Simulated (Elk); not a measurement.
# Optical conductivity and Kerr rotation of Mn3ZnC

How strongly does Mn3ZnC turn reflected light?

Calculated with Elk 11.2.3 (patched build); LDA (Perdew-Wang); all-electron APW+lo, Dirac cores, scalar-relativistic bands with second-variational spin-orbit coupling.

## (1) Starting point

It takes space group Pm-3m (No. 221, cubic). The conventional cell has a = 3.876 Å, b = 3.876 Å, c = 3.876 Å, α = 90.00°, β = 90.00°, γ = 90.00°. Nearest to Mn lie 2 C at 1.94 Å and 4 Zn at 2.74 Å and 8 Mn at 2.74 Å. Nearest to Zn lie 12 Mn at 2.74 Å. C has 6 Mn at 1.94 Å nearest. Farther neighbours are not listed.

The cell comes from a database of computed structures and need not be the stable phase.

## (2) Ground state with spin–orbit coupling

In a ferromagnet the Kerr effect comes from exchange splitting and spin–orbit coupling together. The parallel order is imposed here; no other order was tried.

In this input [001] lies along z, the axis of the moments and of the light.

The last three numbers of an atom's line are a seed field in its sphere. It points against the wanted moment and shrinks by the factor reducebf each loop.

elk.in reads:

```
tasks
  0
  15
  33
  73

xctype
  3

rgkmax
  7.0

nempty
  14

swidth
  0.003

reducebf
  0.5

epsengy
  1e-05

maxscl
  100

lmaxi
  3

spinpol
  .true.

spinorb
  .true.

cmagz
  .true.

sppath
  './'

avec
  7.32370351585 0.00000000000 0.00000000000
  0.00000000000 7.32370351585 0.00000000000
  0.00000000000 0.00000000000 7.32370351585

atoms
  3
  'Mn.in'
  3
  0.0000000000 0.5000000000 0.5000000000   0.000000 0.000000 -0.105000
  0.5000000000 0.5000000000 0.0000000000   0.000000 0.000000 -0.105000
  0.5000000000 0.0000000000 0.5000000000   0.000000 0.000000 -0.105000
  'Zn.in'
  1
  0.0000000000 0.0000000000 0.0000000000   0.000000 0.000000 0.000000
  'C.in'
  1
  0.5000000000 0.5000000000 0.5000000000   0.000000 0.000000 0.000000

ngridk
  6 6 6

plot3d
  0 0 0
  1 0 0
  0 1 0
  0 0 1
  20 20 20
```

Started as:

```sh
$ OMP_NUM_THREADS=4 elk
```

Numbers of over 12 decimals in the logs are rounded to 6 here.

Log:

```text
Warning(linengy): could not find 1 linearisation energies in s.c. loop 6
Warning(linengy): could not find 1 linearisation energies in s.c. loop 7
Warning(linengy): could not find 1 linearisation energies in s.c. loop 8
Warning(linengy): could not find 1 linearisation energies in s.c. loop 9
Warning(linengy): could not find 1 linearisation energies in s.c. loop 10
Warning(linengy): could not find 1 linearisation energies in s.c. loop 11
Warning(linengy): could not find 1 linearisation energies in s.c. loop 12
Warning(linengy): could not find 1 linearisation energies in s.c. loop 13
Warning(linengy): could not find 1 linearisation energies in s.c. loop 14
Warning(linengy): could not find 1 linearisation energies in s.c. loop 15
Warning(linengy): could not find 1 linearisation energies in s.c. loop 16
Warning(linengy): could not find 1 linearisation energies in s.c. loop 17
Warning(linengy): could not find 1 linearisation energies in s.c. loop 18
Warning(linengy): could not find 1 linearisation energies in s.c. loop 19
Warning(linengy): could not find 1 linearisation energies in s.c. loop 20
Warning(linengy): could not find 1 linearisation energies in s.c. loop 21
Warning(linengy): could not find 1 linearisation energies in s.c. loop 22
Warning(linengy): could not find 1 linearisation energies in s.c. loop 23
Warning(linengy): could not find 1 linearisation energies in s.c. loop 24
Warning(linengy): could not find 1 linearisation energies in s.c. loop 25
Warning(linengy): could not find 1 linearisation energies in s.c. loop 26
Warning(linengy): could not find 1 linearisation energies in s.c. loop 27
Warning(linengy): could not find 1 linearisation energies in s.c. loop 28
Warning(linengy): could not find 1 linearisation energies in s.c. loop 29
Warning(linengy): could not find 1 linearisation energies in s.c. loop 30
Warning(linengy): could not find 1 linearisation energies in s.c. loop 1
Warning(chksvso): spin-orbit splittings by the second variation are low [figures from our tests cut]: local-orbitals by j (lorbdm 7 and 8, zora) mend levels alone

--- INFO.OUT ---
┌─────────────────────────┐
│ Elk code version 11.2.3 │
└─────────────────────────┘

All units are atomic (Hartree, Bohr, etc.)

┌─────────────────────────────────────────────────┐
│ Ground-state run starting from atomic densities │
└─────────────────────────────────────────────────┘

Lattice vectors :
   7.323703516       0.000000000       0.000000000
   0.000000000       7.323703516       0.000000000
   0.000000000       0.000000000       7.323703516

Species : 1 (Mn)
 parameters loaded from : Mn.in
 name : manganese
 nuclear charge    :   -25.00000000
 electronic charge :    25.00000000
 atomic mass :    100145.9370
 muffin-tin radius :    2.063915290
 number of radial points in muffin-tin :    497
 inner part over the whole radius :   0.9932012614E-02
 number on inner part of muffin-tin    :    349
 approximate nuclear radius :   0.7074591925E-04
 number of mesh points to nuclear radius :    167
 atomic positions (lattice), magnetic fields (Cartesian) :
  1 :   0.00000000  0.50000000  0.50000000    0.00000000  0.00000000 -0.10500000
  2 :   0.50000000  0.50000000  0.00000000    0.00000000  0.00000000 -0.10500000
  3 :   0.50000000  0.00000000  0.50000000    0.00000000  0.00000000 -0.10500000

Species : 2 (Zn)
 parameters loaded from : Zn.in
 name : zinc
 nuclear charge    :   -30.00000000
 electronic charge :    30.00000000
 atomic mass :    119233.3130
 muffin-tin radius :    2.400000000
 number of radial points in muffin-tin :    497
 inner part over the whole radius :   0.9843840322E-02
 number on inner part of muffin-tin    :    351
 approximate nuclear radius :   0.7484757725E-04
 number of mesh points to nuclear radius :    169
 atomic positions (lattice), magnetic fields (Cartesian) :
  1 :   0.00000000  0.00000000  0.00000000    0.00000000  0.00000000  0.00000000

Species : 3 (C)
 parameters loaded from : C.in
 name : carbon
 nuclear charge    :   -6.000000000
 electronic charge :    6.000000000
 atomic mass :    21894.16674
 muffin-tin radius :    1.547936468
 number of radial points in muffin-tin :    297
 inner part over the whole radius :   0.9664202237E-02
 number on inner part of muffin-tin    :    202
 approximate nuclear radius :   0.4747601631E-04
 number of mesh points to nuclear radius :     84
 atomic positions (lattice), magnetic fields (Cartesian) :
  1 :   0.50000000  0.50000000  0.50000000    0.00000000  0.00000000  0.00000000

Total number of atoms per unit cell :    5
Total muffin-tin volume :    183.9226092
 ratio of muffin-tin to unit cell volume :   0.4682123403

Spin treatment :
 spin-polarised
 spin-orbit coupling
 global magnetic field (Cartesian) :    0.000000000       0.000000000       0.000000000
 collinear magnetisation in z-direction

Number of Bravais lattice symmetries :   48
Number of crystal symmetries         :    8
Crystal has inversion symmetry
Real symmetric eigensolver will be used

k-point grid :      6     6     6
k-point offset :    0.000000000       0.000000000       0.000000000
k-point set is reduced with full crystal symmetry group
Total number of k-points :       44

Muffin-tin radius times maximum |G+k| :    7.000000000
 using average radius
Maximum |G+k| for APW functions       :    3.451784665
Maximum (1/2)|G+k|²                   :    5.957408686
Maximum |G| for potential and density :    12.00000000
Constant for pseudocharge density :    7
 order of it for each species :   14  14  14
 order of it for pair densities of each species (exact exchange by exxq0 0: 14) :   10  14   4
Radial integration step length :    1

G-vector grid sizes :     28    28    28
Number of G-vectors :    11459

Maximum angular momentum used for
 APW functions            :    8
 outer part of muffin-tin :    6
 inner part of muffin-tin :    3

Number of empty states         :     70
Total number of valence states :    208
Total number of core states    :     44

Third-order local-orbitals added for an l without core states : T
Total number of local-orbitals :     99

Exchange-correlation functional :      3     0     0
 Perdew-Wang/Ceperley-Alder, Phys. Rev. B 45, 13244 (1992)
 gradient requirement :    0
 local density approximation (LDA)

Smearing type :    3
 Fermi-Dirac
Smearing width :   0.3000000000E-02
Effective electronic temperature (K) :    947.3250744

Mixing type :    3
 Broyden mixing, J. Phys. A: Math. Gen. 17, L317 (1984)

Kohn-Sham potential initialised from atomic data

┌──────────────────────────────┐
│ Self-consistent loop started │
└──────────────────────────────┘

┌─────────────────┐
│ Loop number : 1 │
└─────────────────┘

Energies :
 Fermi                       :     0.219457
 sum of occupied eigenvalues :     -3061.9735378329
 electron kinetic            :      5363.4855835592
 core electron kinetic       :      4794.5671521975
 Coulomb                     :     -10441.106215162
 Coulomb potential           :     -8137.2484011625
 nuclear-nuclear             :     -898.21233269319
 electron-nuclear            :     -10977.620022629
 Hartree                     :      1434.7261401600
 Madelung                    :     -6372.4820145811
 xc potential                :     -287.87541739060
 xc effective B-field        :    -0.320942
 external B-field            :      0.000000
 exchange                    :     -214.52552859813
 correlation                 :     -9.401228
 electron entropic           :    -0.43606697924058E-02
 total energy                :     -5301.5517484205
 (external B-field energy excluded from total)

Density of states at Fermi energy :    143.3992695
 (states/Hartree/unit cell)

Estimated indirect band gap :   0.6807122339E-03
 from k-point 44 to k-point 44
Estimated direct band gap   :   0.6807122339E-03
 at k-point 44

Charges :
 core                        :    44.00000000
 valence                     :    67.00000000
 interstitial                :    7.749610221
 muffin-tins (core leakage)
  species : 1 (Mn)
   atom 1                    :    23.10208670     ( -0.3458345306E-05)
   atom 2                    :    23.10138250     ( -0.3458345306E-05)
   atom 3                    :    23.10208670     ( -0.3458345306E-05)
  species : 2 (Zn)
   atom 1                    :    28.45450742     (  0.8941698682E-04)
  species : 3 (C)
   atom 1                    :    5.490326457     (  0.3209050120E-04)
 total in muffin-tins        :    103.2503898
 total calculated charge     :    110.9995282
 total charge                :    111.0000000
 error                       :   0.4718354108E-03

Moments :
 interstitial                :   0.2835188182
 muffin-tins
  species : 1 (Mn)
   atom 1                    :    2.347356701
   atom 2                    :    2.347737978
   atom 3                    :    2.347356701
  species : 2 (Zn)
   atom 1                    :   0.4600297006E-01
  species : 3 (C)
   atom 1                    :  -0.5967344054E-01
 total in muffin-tins        :    7.028780910
 total moment                :    7.312299728

[... earlier loops left out ...]

┌──────────────────┐
│ Loop number : 30 │
└──────────────────┘

Energies :
 Fermi                       :     0.315781
 sum of occupied eigenvalues :     -3055.5451463873
 electron kinetic            :      5373.8992998463
 core electron kinetic       :      4795.2604237772
 Coulomb                     :     -10450.279585427
 Coulomb potential           :     -8132.3324409687
 nuclear-nuclear             :     -898.21233269319
 electron-nuclear            :     -11000.773348085
 Hartree                     :      1448.7060953514
 Madelung                    :     -6384.1133649424
 xc potential                :     -296.87024745472
 xc effective B-field        :    -0.241757
 external B-field            :      0.000000
 exchange                    :     -215.05649807467
 correlation                 :     -9.417726
 electron entropic           :    -0.40008503090526E-02
 total energy                :     -5300.8585105635
 (external B-field energy excluded from total)

Density of states at Fermi energy :    138.5694235
 (states/Hartree/unit cell)

Estimated indirect band gap :   0.4958136382E-03
 from k-point 43 to k-point 43
Estimated direct band gap   :   0.4958136382E-03
 at k-point 43

Charges :
 core                        :    44.00000000
 valence                     :    67.00000000
 interstitial                :    7.824843903
 muffin-tins (core leakage)
  species : 1 (Mn)
   atom 1                    :    23.16494449     ( -0.3458353437E-05)
   atom 2                    :    23.16496669     ( -0.3458353737E-05)
   atom 3                    :    23.16494449     ( -0.3458353437E-05)
  species : 2 (Zn)
   atom 1                    :    29.02720270     (  0.8108359648E-04)
  species : 3 (C)
   atom 1                    :    4.653097728     (  0.3229951429E-04)
 total in muffin-tins        :    103.1751561
 total calculated charge     :    110.9995504
 total charge                :    111.0000000
 error                       :   0.4495857118E-03

Moments :
 interstitial                :   0.2954034476
 muffin-tins
  species : 1 (Mn)
   atom 1                    :    2.028950423
   atom 2                    :    2.029299545
   atom 3                    :    2.028950423
  species : 2 (Zn)
   atom 1                    :  -0.4833306210E-01
  species : 3 (C)
   atom 1                    :  -0.1235882476
 total in muffin-tins        :    5.915279082
 total moment                :    6.210682530

┌──────────────────────────────┐
│ Self-consistent loop stopped │
└──────────────────────────────┘

Wrote STATE.OUT
```

Elapsed: 6.5 min, on 4 threads of Arm Neoverse V1, shared host; peak memory 0.38 GiB; 26 min of CPU time.

Spin moment in the muffin-tin sphere by atom:

| atom | spin moment in the muffin-tin sphere (μB) |
| --- | --- |
| Mn1 | 2.03 |
| Mn2 | 2.03 |
| Mn3 | 2.03 |
| Zn4 | -0.05 |
| C5 | -0.12 |

Read from the output:

```yaml
density_of_states_at_the_fermi_level: 5.092 states/eV/cell
moment_between_the_spheres: 0.2954 μB
magnetization: 6.211 μB
final_state: ferromagnetic
```

After 30 cycles the largest moment stands at 2.03 μB.

Orbital moment <L> in the sphere by atom:

| atom | x (μB) | y (μB) | z (μB) | size |
| --- | --- | --- | --- | --- |
| Mn1 | 0.0000 | 0.0000 | 0.0367 | 0.0367 |
| Mn2 | 0.0000 | 0.0000 | 0.0134 | 0.0134 |
| Mn3 | 0.0000 | 0.0000 | 0.0367 | 0.0367 |
| Zn4 | 0.0000 | 0.0000 | 0.0000 | 0.0000 |
| C5 | 0.0000 | 0.0000 | 0.0002 | 0.0002 |

## (3) States and momentum matrix elements on a finer mesh

Optical spectra need more k points than the density, so the states are solved once on a finer mesh in the saved potential.

elk.in reads:

```
tasks
  1
  120

xctype
  3

rgkmax
  7.0

nempty
  14

swidth
  0.003

reducebf
  0.5

epsengy
  1e-05

maxscl
  1

lmaxi
  3

spinpol
  .true.

spinorb
  .true.

cmagz
  .true.

sppath
  './'

avec
  7.32370351585 0.00000000000 0.00000000000
  0.00000000000 7.32370351585 0.00000000000
  0.00000000000 0.00000000000 7.32370351585

atoms
  3
  'Mn.in'
  3
  0.0000000000 0.5000000000 0.5000000000   0.000000 0.000000 -0.000105
  0.5000000000 0.5000000000 0.0000000000   0.000000 0.000000 -0.000105
  0.5000000000 0.0000000000 0.5000000000   0.000000 0.000000 -0.000105
  'Zn.in'
  1
  0.0000000000 0.0000000000 0.0000000000   0.000000 0.000000 0.000000
  'C.in'
  1
  0.5000000000 0.5000000000 0.5000000000   0.000000 0.000000 0.000000

ngridk
  10 10 10
```

Started as:

```sh
$ OMP_NUM_THREADS=4 elk
```

Log:

```text
Warning(chksvso): spin-orbit splittings by the second variation are low [figures from our tests cut]: local-orbitals by j (lorbdm 7 and 8, zora) mend levels alone
Warning(linengy): could not find 1 linearisation energies in s.c. loop 1

--- INFO.OUT ---
┌─────────────────────────┐
│ Elk code version 11.2.3 │
└─────────────────────────┘

All units are atomic (Hartree, Bohr, etc.)

┌──────────────────────────────────────────┐
│ Ground-state run resuming from STATE.OUT │
└──────────────────────────────────────────┘

Lattice vectors :
   7.323703516       0.000000000       0.000000000
   0.000000000       7.323703516       0.000000000
   0.000000000       0.000000000       7.323703516

Species : 1 (Mn)
 muffin-tin radius :    2.063915290
 atomic positions (lattice), magnetic fields (Cartesian) :
  1 :   0.00000000  0.50000000  0.50000000    0.00000000  0.00000000  0.00000000
  2 :   0.50000000  0.50000000  0.00000000    0.00000000  0.00000000  0.00000000
  3 :   0.50000000  0.00000000  0.50000000    0.00000000  0.00000000  0.00000000

Species : 2 (Zn)
 muffin-tin radius :    2.400000000
 atomic positions (lattice), magnetic fields (Cartesian) :
  1 :   0.00000000  0.00000000  0.00000000    0.00000000  0.00000000  0.00000000

Species : 3 (C)
 muffin-tin radius :    1.547936468
 atomic positions (lattice), magnetic fields (Cartesian) :
  1 :   0.50000000  0.50000000  0.50000000    0.00000000  0.00000000  0.00000000

Total number of atoms per unit cell :    5
Total muffin-tin volume :    183.9226092
 ratio of muffin-tin to unit cell volume :   0.4682123403

Spin treatment :
 spin-polarised
 spin-orbit coupling
 global magnetic field (Cartesian) :    0.000000000       0.000000000       0.000000000
 collinear magnetisation in z-direction
[...]
electron-nuclear            :     -11000.773269022
 Hartree                     :      1448.7063444474
 Madelung                    :     -6384.1140562162
 xc potential                :     -296.87184766514
 xc effective B-field        :    -0.241698
 external B-field            :      0.000000
 exchange                    :     -215.05648746598
 correlation                 :     -9.417733
 electron entropic           :    -0.39205537454923E-02
 total energy                :     -5300.8587350845
 (external B-field energy excluded from total)

Density of states at Fermi energy :    134.4510447
 (states/Hartree/unit cell)

Estimated indirect band gap :   0.2381400508E-03
 from k-point 161 to k-point 107
Estimated direct band gap   :   0.7223411551E-03
 at k-point 135

Charges :
 core                        :    44.00000000
 valence                     :    67.00000000
 interstitial                :    7.824772225
 muffin-tins (core leakage)
  species : 1 (Mn)
   atom 1                    :    23.16498846     ( -0.3458354083E-05)
   atom 2                    :    23.16505828     ( -0.3458353920E-05)
   atom 3                    :    23.16498846     ( -0.3458354083E-05)
  species : 2 (Zn)
   atom 1                    :    29.02707819     (  0.8108359599E-04)
  species : 3 (C)
   atom 1                    :    4.653114390     (  0.3229951567E-04)
 total in muffin-tins        :    103.1752278
 total calculated charge     :    110.9995638
 total charge                :    111.0000000
 error                       :   0.4361572430E-03

Moments :
 interstitial                :   0.2946315414
 muffin-tins
  species : 1 (Mn)
   atom 1                    :    2.028545989
   atom 2                    :    2.028953042
   atom 3                    :    2.028545989
  species : 2 (Zn)
   atom 1                    :  -0.4839307987E-01
  species : 3 (C)
   atom 1                    :  -0.1236584237
 total in muffin-tins        :    5.913993516
 total moment                :    6.208625058

┌──────────────────────────────┐
│ Self-consistent loop stopped │
└──────────────────────────────┘
```

Wall time 2.6 min (4 threads); peak memory 1 GiB.

This step gave:

```yaml
magnetization: 6.209 μB
largest_moment: 2.029 μB
```

(Continued in part 2 of 2.)

[Logs and program files are shortened in this print: banners, set-up blocks, solver, clock and traceback lines can be left out without a mark of their own.]

[Logs are printed without paths, hosts, clocks, repeated set-up lines and the standing remarks that a program may print on its own settings, such as how far it seeks lower states.]

[Hosts, paths, dates, database ids (printed as entryN), source tags and the programs' standing remarks are cut or masked in the printed files.]

[Where a cell is said to come from a database of computed structures, the database is the Materials Project.]
